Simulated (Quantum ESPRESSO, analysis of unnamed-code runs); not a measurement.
## V_N in AlN (P6_3mc): configuration coordinates (+1/0) (Quantum ESPRESSO)

How strongly does a change of charge (+1/0) at V_N couple to the lattice of AlN (P6_3mc)? Model: a cell of 72 host atoms with 1 N taken out.

Program: Quantum ESPRESSO 7.5. Level of theory: Quantum ESPRESSO plane-wave DFT, PBE, PseudoDojo 0.4.1 SR PBE standard potentials; two charge states of a defect supercell and the line between their minima. Results are calculated unless marked as measured.

## 1. Set-up

The cell holds 71 atoms: 36 Al and 35 N. Its edges and angles: a = 9.385 Å, b = 9.385 Å, c = 10.031 Å, α = 90.0°, β = 90.0°, γ = 120.0°. It derives from AlN. Nearest the centre at fractional (0.556, 0.444, 0.440): Al57 at 1.90 Å, Al26 at 1.90 Å, Al34 at 1.92 Å, Al33 at 1.94 Å, N59 at 3.06 Å, N39 at 3.09 Å, N28 at 3.09 Å, N32 at 3.10 Å. The cell carries charge +1.

The host's cell was relaxed beforehand at this level; the supercell's shortest repeat is 9.4 Å, and it is sampled at the zone centre.

## 2. Relaxation at charge +1

Each charge is relaxed from slightly displaced atoms, without symmetry and at a held total moment; a net charge is offset by a uniform background.

File pw.in:

```
&CONTROL
  calculation = 'relax'
  prefix = 'pwscf'
  outdir = './tmp'
  pseudo_dir = './pseudo'
  tprnfor = .true.
  disk_io = 'low'
  nstep = 90
  forc_conv_thr = 0.00047
  etot_conv_thr = 0.0001
/
&SYSTEM
  ibrav = 0
  nat = 71
  ntyp = 2
  ecutwfc = 84
  nbnd = 149
  occupations = 'smearing'
  smearing = 'fd'
  degauss = 0.00073499
  tot_charge = 1
  nosym = .true.
/
&ELECTRONS
  conv_thr = 7d-08
  electron_maxstep = 100
  mixing_beta = 0.5
/
&IONS
  ion_dynamics = 'bfgs'
/
ATOMIC_SPECIES
Al    26.9815 Al.upf
N     14.0070 N.upf
CELL_PARAMETERS angstrom
   9.3846425199    0.0000000000    0.0000000000
  -4.6923214100    8.1273389100    0.0000000000
   0.0000000000    0.0000000000   10.0306231666
ATOMIC_POSITIONS crystal
Al     0.2224998753    0.1116624815    0.2492205840
Al     0.1092680518    0.2213830727    0.4981476067
N      0.2235551200    0.1135846415    0.4396334089
N      0.1105714020    0.2231262869    0.1909031608
Al     0.2215320664    0.1093938172    0.7495867916
[... 2 atom lines left out ...]
N      0.1095657367    0.2198829955    0.6907751189
Al     0.2223002654    0.4440994394    0.2458669212
[... 1 atom line left out ...]
N      0.2193356455    0.4435626911    0.4389061671
[... 1 atom line left out ...]
Al     0.2229863670    0.4460766932    0.7487578073
[... 11 atom lines left out ...]
Al     0.5547254688    0.1109315551    0.2515103014
Al     0.4452444000    0.2216183109    0.4990793594
N      0.5565615855    0.1139229702    0.4397293874
N      0.4442844271    0.2228729697    0.1901888620
Al     0.5542121525    0.1090549626    0.7496133059
[... 2 atom lines left out ...]
N      0.4461211331    0.2222122578    0.6912418666
Al     0.5538121699    0.4450842839    0.2471059602
Al     0.4409102883    0.5549936073    0.4982847651
N      0.4467781449    0.5596985301    0.1891256887
Al     0.5547478218    0.4448235415    0.7503677976
[... 2 atom lines left out ...]
N      0.4435277539    0.5536093761    0.6907580334
Al     0.5550812709    0.7795718449    0.2499187715
[... 1 atom line left out ...]
N      0.5513183712    0.7756896255    0.4409120627
[... 1 atom line left out ...]
Al     0.5559848600    0.7762173083    0.7507954546
[... 4 atom lines left out ...]
Al     0.7755979897    0.2198640250    0.5015103826
[... 1 atom line left out ...]
N      0.7763664037    0.2216192856    0.1895316836
[... 4 atom lines left out ...]
Al     0.8862535563    0.4411942661    0.2507295599
Al     0.7778062323    0.5556874113    0.4985055133
N      0.8891181273    0.4434491040    0.4401557643
N      0.7748841480    0.5533110900    0.1923666464
Al     0.8883475221    0.4449827752    0.7495800044
[... 2 atom lines left out ...]
N      0.7802862391    0.5568115231    0.6909416130
Al     0.8867128059    0.7752271840    0.2510504819
Al     0.7791926560    0.8886291954    0.5004408796
N      0.8909049406    0.7793118294    0.4417473204
[... 4 atom lines left out ...]
N      0.7785328584    0.8904387100    0.6879112963
K_POINTS gamma
```

The run is started by

```bash
$ OMP_NUM_THREADS=1 mpirun -n 4 pw.x -in pw.in > pw.out
```

The program printed:

```text
[shortened: banners, details of potentials and solvers, and blank lines are left out]
     gamma-point specific algorithms are used
     bravais-lattice index     =            0
     lattice parameter (alat)  =      17.7344  a.u.
     unit-cell volume          =    5162.8632 (a.u.)^3
     number of atoms/cell      =           71
     number of atomic types    =            2
     number of electrons       =       282.00
     number of Kohn-Sham states=          149
     kinetic-energy cutoff     =      84.0000  Ry
     charge density cutoff     =     336.0000  Ry
     scf convergence threshold =      7.0E-08
     mixing beta               =       0.5000
     number of iterations used =            8  plain     mixing
     energy convergence thresh.=      1.0E-04
     force convergence thresh. =      4.7E-04
     Exchange-correlation= PBE
                           (   1   4   3   4   0   0   0)
     nstep                     =           90
     crystal axes: (cart. coord. in units of alat)
               a(1) = (   1.000000   0.000000   0.000000 )
               a(2) = (  -0.500000   0.866025   0.000000 )
               a(3) = (   0.000000   0.000000   1.068834 )
     PseudoPot. # 1 for Al read from file:
     Al.upf
     Pseudo is Norm-conserving + core correction, Zval =  3.0
     PseudoPot. # 2 for N  read from file:
     N.upf
     Pseudo is Norm-conserving + core correction, Zval =  5.0
     atomic species   valence    mass     pseudopotential
     Al                3.00    26.98150     Al( 1.00)
     N                 5.00    14.00700     N ( 1.00)
     No symmetry found
     site n.     atom                  positions (alat units)
         1        Al     tau(   1) = (   0.1666686   0.0967025   0.2663754  )
         2        Al     tau(   2) = (  -0.0014235   0.1917234   0.5324370  )
         3        N      tau(   3) = (   0.1667628   0.0983672   0.4698950  )
         4        N      tau(   4) = (  -0.0009917   0.1932330   0.2040438  )
[...]
number of k points=     1  Fermi-Dirac smearing, width (Ry)=  0.0007
                       cart. coord. in units 2pi/alat
        k(    1) = (   0.0000000   0.0000000   0.0000000), wk =   2.0000000
     Dense  grid:   268601 G-vectors     FFT dimensions: ( 108, 108, 120)
     starting charge     282.9117, renormalised to     282.0000
     Self-consistent Calculation
     iteration #  1     ecut=    84.00 Ry     beta= 0.50
     total energy              =    -893.48400882 Ry
     estimated scf accuracy    <      23.00686500 Ry
     iteration #  2     ecut=    84.00 Ry     beta= 0.50
     total energy              =    -900.16002775 Ry
     estimated scf accuracy    <       2.75290225 Ry
     iteration #  3     ecut=    84.00 Ry     beta= 0.50
     total energy              =    -900.42539262 Ry
     estimated scf accuracy    <       0.34620733 Ry
[...]
c_bands:  1 eigenvalues not converged
[...]
[... 75 further cycles ...]
[...]
estimated scf accuracy    <       0.00000017 Ry
     iteration #  4     ecut=    84.00 Ry     beta= 0.50
     total energy              =    -900.58847391 Ry
     estimated scf accuracy    <       0.00000002 Ry
     iteration #  5     ecut=    84.00 Ry     beta= 0.50
     total energy              =    -900.58847391 Ry
     estimated scf accuracy    <          2.9E-09 Ry
     iteration #  6     ecut=    84.00 Ry     beta= 0.50
     End of self-consistent calculation
          k = 0.0000 0.0000 0.0000 ( 33574 PWs)   bands (ev):
    -8.1293  -7.3036  -7.2678  -7.0016  -7.0006  -6.9407  -6.9400  -6.8834
    -6.8318  -6.3746  -6.3737  -6.3672  -6.3455  -6.3448  -6.3341  -6.3335
    -6.2515  -6.2507  -6.2466  -6.2413  -6.1192  -5.9861  -5.8473  -5.7406
    -5.7400  -5.6669  -5.6662  -5.6292  -5.6222  -5.6129  -5.5758  -5.5752
[...]
the Fermi energy is     7.5510 ev
!    total energy              =    -900.58847391 Ry
     estimated scf accuracy    <          2.4E-10 Ry
     smearing contrib. (-TS)   =       0.00000000 Ry
     internal energy E=F+TS    =    -900.58847391 Ry
     The total energy is F=E-TS. E is the sum of the following terms:
     one-electron contribution =     -61.71394699 Ry
     hartree contribution      =     210.40557953 Ry
     xc contribution           =    -298.18137871 Ry
     ewald contribution        =    -751.09872774 Ry
     convergence has been achieved in   6 iterations
     Forces acting on atoms (cartesian axes, Ry/au):
     atom    1 type  1   force =    -0.00014204   -0.00020742    0.00018240
     atom    2 type  1   force =    -0.00010335   -0.00002575   -0.00018431
     atom    3 type  2   force =     0.00007079    0.00011189    0.00001305
     atom    4 type  2   force =     0.00027232    0.00013373    0.00002704
[...]
Total force =     0.002462     Total SCF correction =     0.000025
     Energy error            =      1.4E-05 Ry
     Gradient error          =      6.4E-04 Ry/Bohr
     number of scf cycles    =  12
     number of bfgs steps    =  11
     energy             old  =    -900.5884603920 Ry
     energy             new  =    -900.5884739119 Ry
     CASE: energy            _new < energy            _old
     new trust radius        =       0.0036747079 bohr
     new conv_thr            =       0.0000000007 Ry
ATOMIC_POSITIONS (crystal)
Al               0.2206880095        0.1109157631        0.2484541676
Al               0.1097369024        0.2217451492        0.5000797805
N                0.2220750784        0.1122926058        0.4400510124
N                0.1105629860        0.2222478372        0.1903865667
[...]
Self-consistent Calculation
     iteration #  1     ecut=    84.00 Ry     beta= 0.50
     total energy              =    -900.58848209 Ry
     estimated scf accuracy    <       0.00000568 Ry
     iteration #  2     ecut=    84.00 Ry     beta= 0.50
     total energy              =    -900.58848288 Ry
     estimated scf accuracy    <       0.00000066 Ry
     iteration #  3     ecut=    84.00 Ry     beta= 0.50
     total energy              =    -900.58848301 Ry
     estimated scf accuracy    <       0.00000013 Ry
     iteration #  4     ecut=    84.00 Ry     beta= 0.50
     total energy              =    -900.58848304 Ry
     estimated scf accuracy    <       0.00000002 Ry
     iteration #  5     ecut=    84.00 Ry     beta= 0.50
     total energy              =    -900.58848304 Ry
     estimated scf accuracy    <          2.3E-09 Ry
     iteration #  6     ecut=    84.00 Ry     beta= 0.50
     End of self-consistent calculation
          k = 0.0000 0.0000 0.0000 ( 33574 PWs)   bands (ev):
    -8.1294  -7.3039  -7.2678  -7.0021  -7.0011  -6.9405  -6.9398  -6.8828
    -6.8324  -6.3754  -6.3747  -6.3680  -6.3458  -6.3449  -6.3341  -6.3332
    -6.2509  -6.2503  -6.2459  -6.2406  -6.1192  -5.9861  -5.8477  -5.7409
    -5.7406  -5.6666  -5.6663  -5.6291  -5.6218  -5.6126  -5.5757  -5.5751
[...]
the Fermi energy is     7.5517 ev
!    total energy              =    -900.58848304 Ry
     estimated scf accuracy    <          1.8E-10 Ry
     smearing contrib. (-TS)   =       0.00000000 Ry
     internal energy E=F+TS    =    -900.58848304 Ry
     The total energy is F=E-TS. E is the sum of the following terms:
     one-electron contribution =     -61.70545081 Ry
     hartree contribution      =     210.40133934 Ry
     xc contribution           =    -298.18143957 Ry
     ewald contribution        =    -751.10293200 Ry
     convergence has been achieved in   6 iterations
     Forces acting on atoms (cartesian axes, Ry/au):
     atom    1 type  1   force =    -0.00017819   -0.00008368    0.00014632
     atom    2 type  1   force =    -0.00008894    0.00005982   -0.00011232
     atom    3 type  2   force =     0.00002347    0.00011376   -0.00009838
     atom    4 type  2   force =     0.00022567    0.00014535    0.00003377
[...]
Total force =     0.001954     Total SCF correction =     0.000020
     Energy error            =      9.1E-06 Ry
     Gradient error          =      4.6E-04 Ry/Bohr
     bfgs converged in  13 scf cycles and  12 bfgs steps
     (criteria: energy <  1.0E-04 Ry, force <  4.7E-04 Ry/Bohr)
     End of BFGS Geometry Optimization
     Final energy             =    -900.5884830419 Ry
Begin final coordinates
ATOMIC_POSITIONS (crystal)
Al               0.2206880095        0.1109157631        0.2484541676
Al               0.1097369024        0.2217451492        0.5000797805
N                0.2220750784        0.1122926058        0.4400510124
N                0.1105629860        0.2222478372        0.1903865667
[...]
End final coordinates
   JOB DONE.
```

Wall time 9.1 min (4 MPI ranks of Arm Neoverse V1, shared host); peak memory 1.3 GiB; 36 min of CPU time.

The steps of the relaxation:

```tsv
step	energy less that of the first step (eV)
0	0.0000
1	-0.4661
2	-0.5601
3	-0.5753
4	-0.5853
5	-0.5893
6	-0.5920
7	-0.5934
8	-0.5943
9	-0.5948
10	-0.5951
11	-0.5953
12	-0.5954
```

The atoms that moved most (Å):

```tsv
atom	dx	dy	dz	length
Al33	0.015	-0.004	-0.086	0.087
Al57	0.035	0.022	0.026	0.049
Al26	-0.014	-0.041	0.019	0.047
N7	0.028	0.020	0.032	0.047
N43	0.028	-0.013	0.030	0.043
N35	-0.008	-0.033	0.025	0.043
Al64	0.002	0.031	-0.026	0.041
Al34	-0.012	0.028	0.027	0.040
```

Levels next to the filling edge at the end (bands from 1, the run's own zero):

```tsv
spin	band	energy (eV)	filled by count
both	137	6.389	yes
both	138	6.688	yes
both	139	6.688	yes
both	140	6.847	yes
both	141	6.873	yes
both	142	10.841	no
both	143	11.176	no
both	144	11.192	no
both	145	11.195	no
both	146	11.985	no
```

First to last step the energy falls by 0.595 eV; the largest move, 0.09 Å, is that of Al33.

## 3. Relaxation at charge 0

The state with one electron more starts from the ideal cell with other random displacements.

File pw.in:

```
&CONTROL
  calculation = 'relax'
  prefix = 'pwscf'
  outdir = './tmp'
  pseudo_dir = './pseudo'
  tprnfor = .true.
  disk_io = 'low'
  nstep = 90
  forc_conv_thr = 0.00047
  etot_conv_thr = 0.0001
/
&SYSTEM
  ibrav = 0
  nat = 71
  ntyp = 2
  ecutwfc = 84
  nbnd = 150
  occupations = 'smearing'
  smearing = 'fd'
  degauss = 0.00073499
  nspin = 2
  starting_magnetization(1) = 0.1667
  starting_magnetization(2) = 0.1
  tot_magnetization = 1
  nosym = .true.
/
&ELECTRONS
  conv_thr = 7d-08
  electron_maxstep = 100
  mixing_beta = 0.3
/
&IONS
  ion_dynamics = 'bfgs'
/
ATOMIC_SPECIES
Al    26.9815 Al.upf
N     14.0070 N.upf
CELL_PARAMETERS angstrom
   9.3846425199    0.0000000000    0.0000000000
  -4.6923214100    8.1273389100    0.0000000000
   0.0000000000    0.0000000000   10.0306231666
ATOMIC_POSITIONS crystal
Al     0.2190890074    0.1115896781    0.2496969109
Al     0.1107537895    0.2222933440    0.4983437026
[... 23 atom lines left out ...]
Al     0.4431975888    0.2215034820    0.4969137226
[... 5 atom lines left out ...]
N      0.4453166465    0.2223468962    0.6898517772
Al     0.5537211939    0.4443210421    0.2509370215
Al     0.4436073270    0.5551361526    0.4992999960
N      0.4431495657    0.5526154599    0.1900174451
[... 21 atom lines left out ...]
Al     0.7760446130    0.5557703045    0.4979094356
[... 13 atom lines left out ...]
N      0.7781950439    0.8865786434    0.6919728958
K_POINTS gamma
```

The program printed:

```text
[shortened: banners, details of potentials and solvers, and blank lines are left out]
[banner, memory and clock lines left out]
     gamma-point specific algorithms are used
     one sub-group per band group will be used
     bravais-lattice index     =            0
     lattice parameter (alat)  =      17.7344  a.u.
     unit-cell volume          =    5162.8632 (a.u.)^3
     number of atoms/cell      =           71
     number of atomic types    =            2
     number of electrons       =       283.00 (up: 142.00, down: 141.00)
     number of Kohn-Sham states=          150
     kinetic-energy cutoff     =      84.0000  Ry
     charge density cutoff     =     336.0000  Ry
     scf convergence threshold =      7.0E-08
     mixing beta               =       0.3000
     number of iterations used =            8  plain     mixing
     energy convergence thresh.=      1.0E-04
     force convergence thresh. =      4.7E-04
     Exchange-correlation= PBE
                           (   1   4   3   4   0   0   0)
     nstep                     =           90
     crystal axes: (cart. coord. in units of alat)
               a(1) = (   1.000000   0.000000   0.000000 )
               a(2) = (  -0.500000   0.866025   0.000000 )
               a(3) = (   0.000000   0.000000   1.068834 )
     PseudoPot. # 1 for Al read from file:
     Al.upf
     Pseudo is Norm-conserving + core correction, Zval =  3.0
     PseudoPot. # 2 for N  read from file:
     N.upf
     Pseudo is Norm-conserving + core correction, Zval =  5.0
     atomic species   valence    mass     pseudopotential
     Al                3.00    26.98150     Al( 1.00)
[...]
number of bfgs steps    =  10
     energy             old  =    -899.8173837067 Ry
     energy             new  =    -899.8174162752 Ry
     CASE: energy            _new < energy            _old
     new trust radius        =       0.0016577623 bohr
[...]
ATOMIC_POSITIONS (crystal)
Al               0.2231947694        0.1118474981        0.2484993399
[...]
Self-consistent Calculation
     iteration #  1     ecut=    84.00 Ry     beta= 0.30
     total energy              =    -899.81742967 Ry
     estimated scf accuracy    <       0.00000777 Ry
     total magnetization       =     1.00 Bohr mag/cell
[...]
iteration #  7     ecut=    84.00 Ry     beta= 0.30
[...]
k = 0.0000 0.0000 0.0000 ( 33574 PWs)   bands (ev):
    -8.1447  -7.3023  -7.2770  -6.9761  -6.9754  -6.9617  -6.9602  -6.9542
[...]
k = 0.0000 0.0000 0.0000 ( 33574 PWs)   bands (ev):
    -8.1350  -7.2855  -7.2747  -6.9646  -6.9625  -6.9568  -6.9539  -6.9529
[...]
the spin up/dw Fermi energies are    10.5475    7.5803 ev
!    total energy              =    -899.81742992 Ry
     estimated scf accuracy    <          2.7E-10 Ry
[...]
total magnetization       =     1.00 Bohr mag/cell
     absolute magnetization    =     1.12 Bohr mag/cell
     convergence has been achieved in   7 iterations
     Forces acting on atoms (cartesian axes, Ry/au):
     atom    1 type  1   force =    -0.00001527   -0.00018553    0.00016675
[...]
Total force =     0.002281     Total SCF correction =     0.000014
[...]
bfgs converged in  12 scf cycles and  11 bfgs steps
[...]
End of BFGS Geometry Optimization
     Final energy             =    -899.8174299248 Ry
[...]
ATOMIC_POSITIONS (crystal)
Al               0.2231947694        0.1118474981        0.2484993399
```

The job ended after 18 min (4 MPI ranks; peak memory 1.6 GiB).

(Continued in part 2 of 2.)

[Logs are printed without paths, hosts, clocks, repeated set-up lines and the standing remarks that a program may print on its own settings, such as how far it seeks lower states.]

[Hosts, paths, dates, database ids (printed as entryN), source tags and the programs' standing remarks are cut or masked in the printed files.]
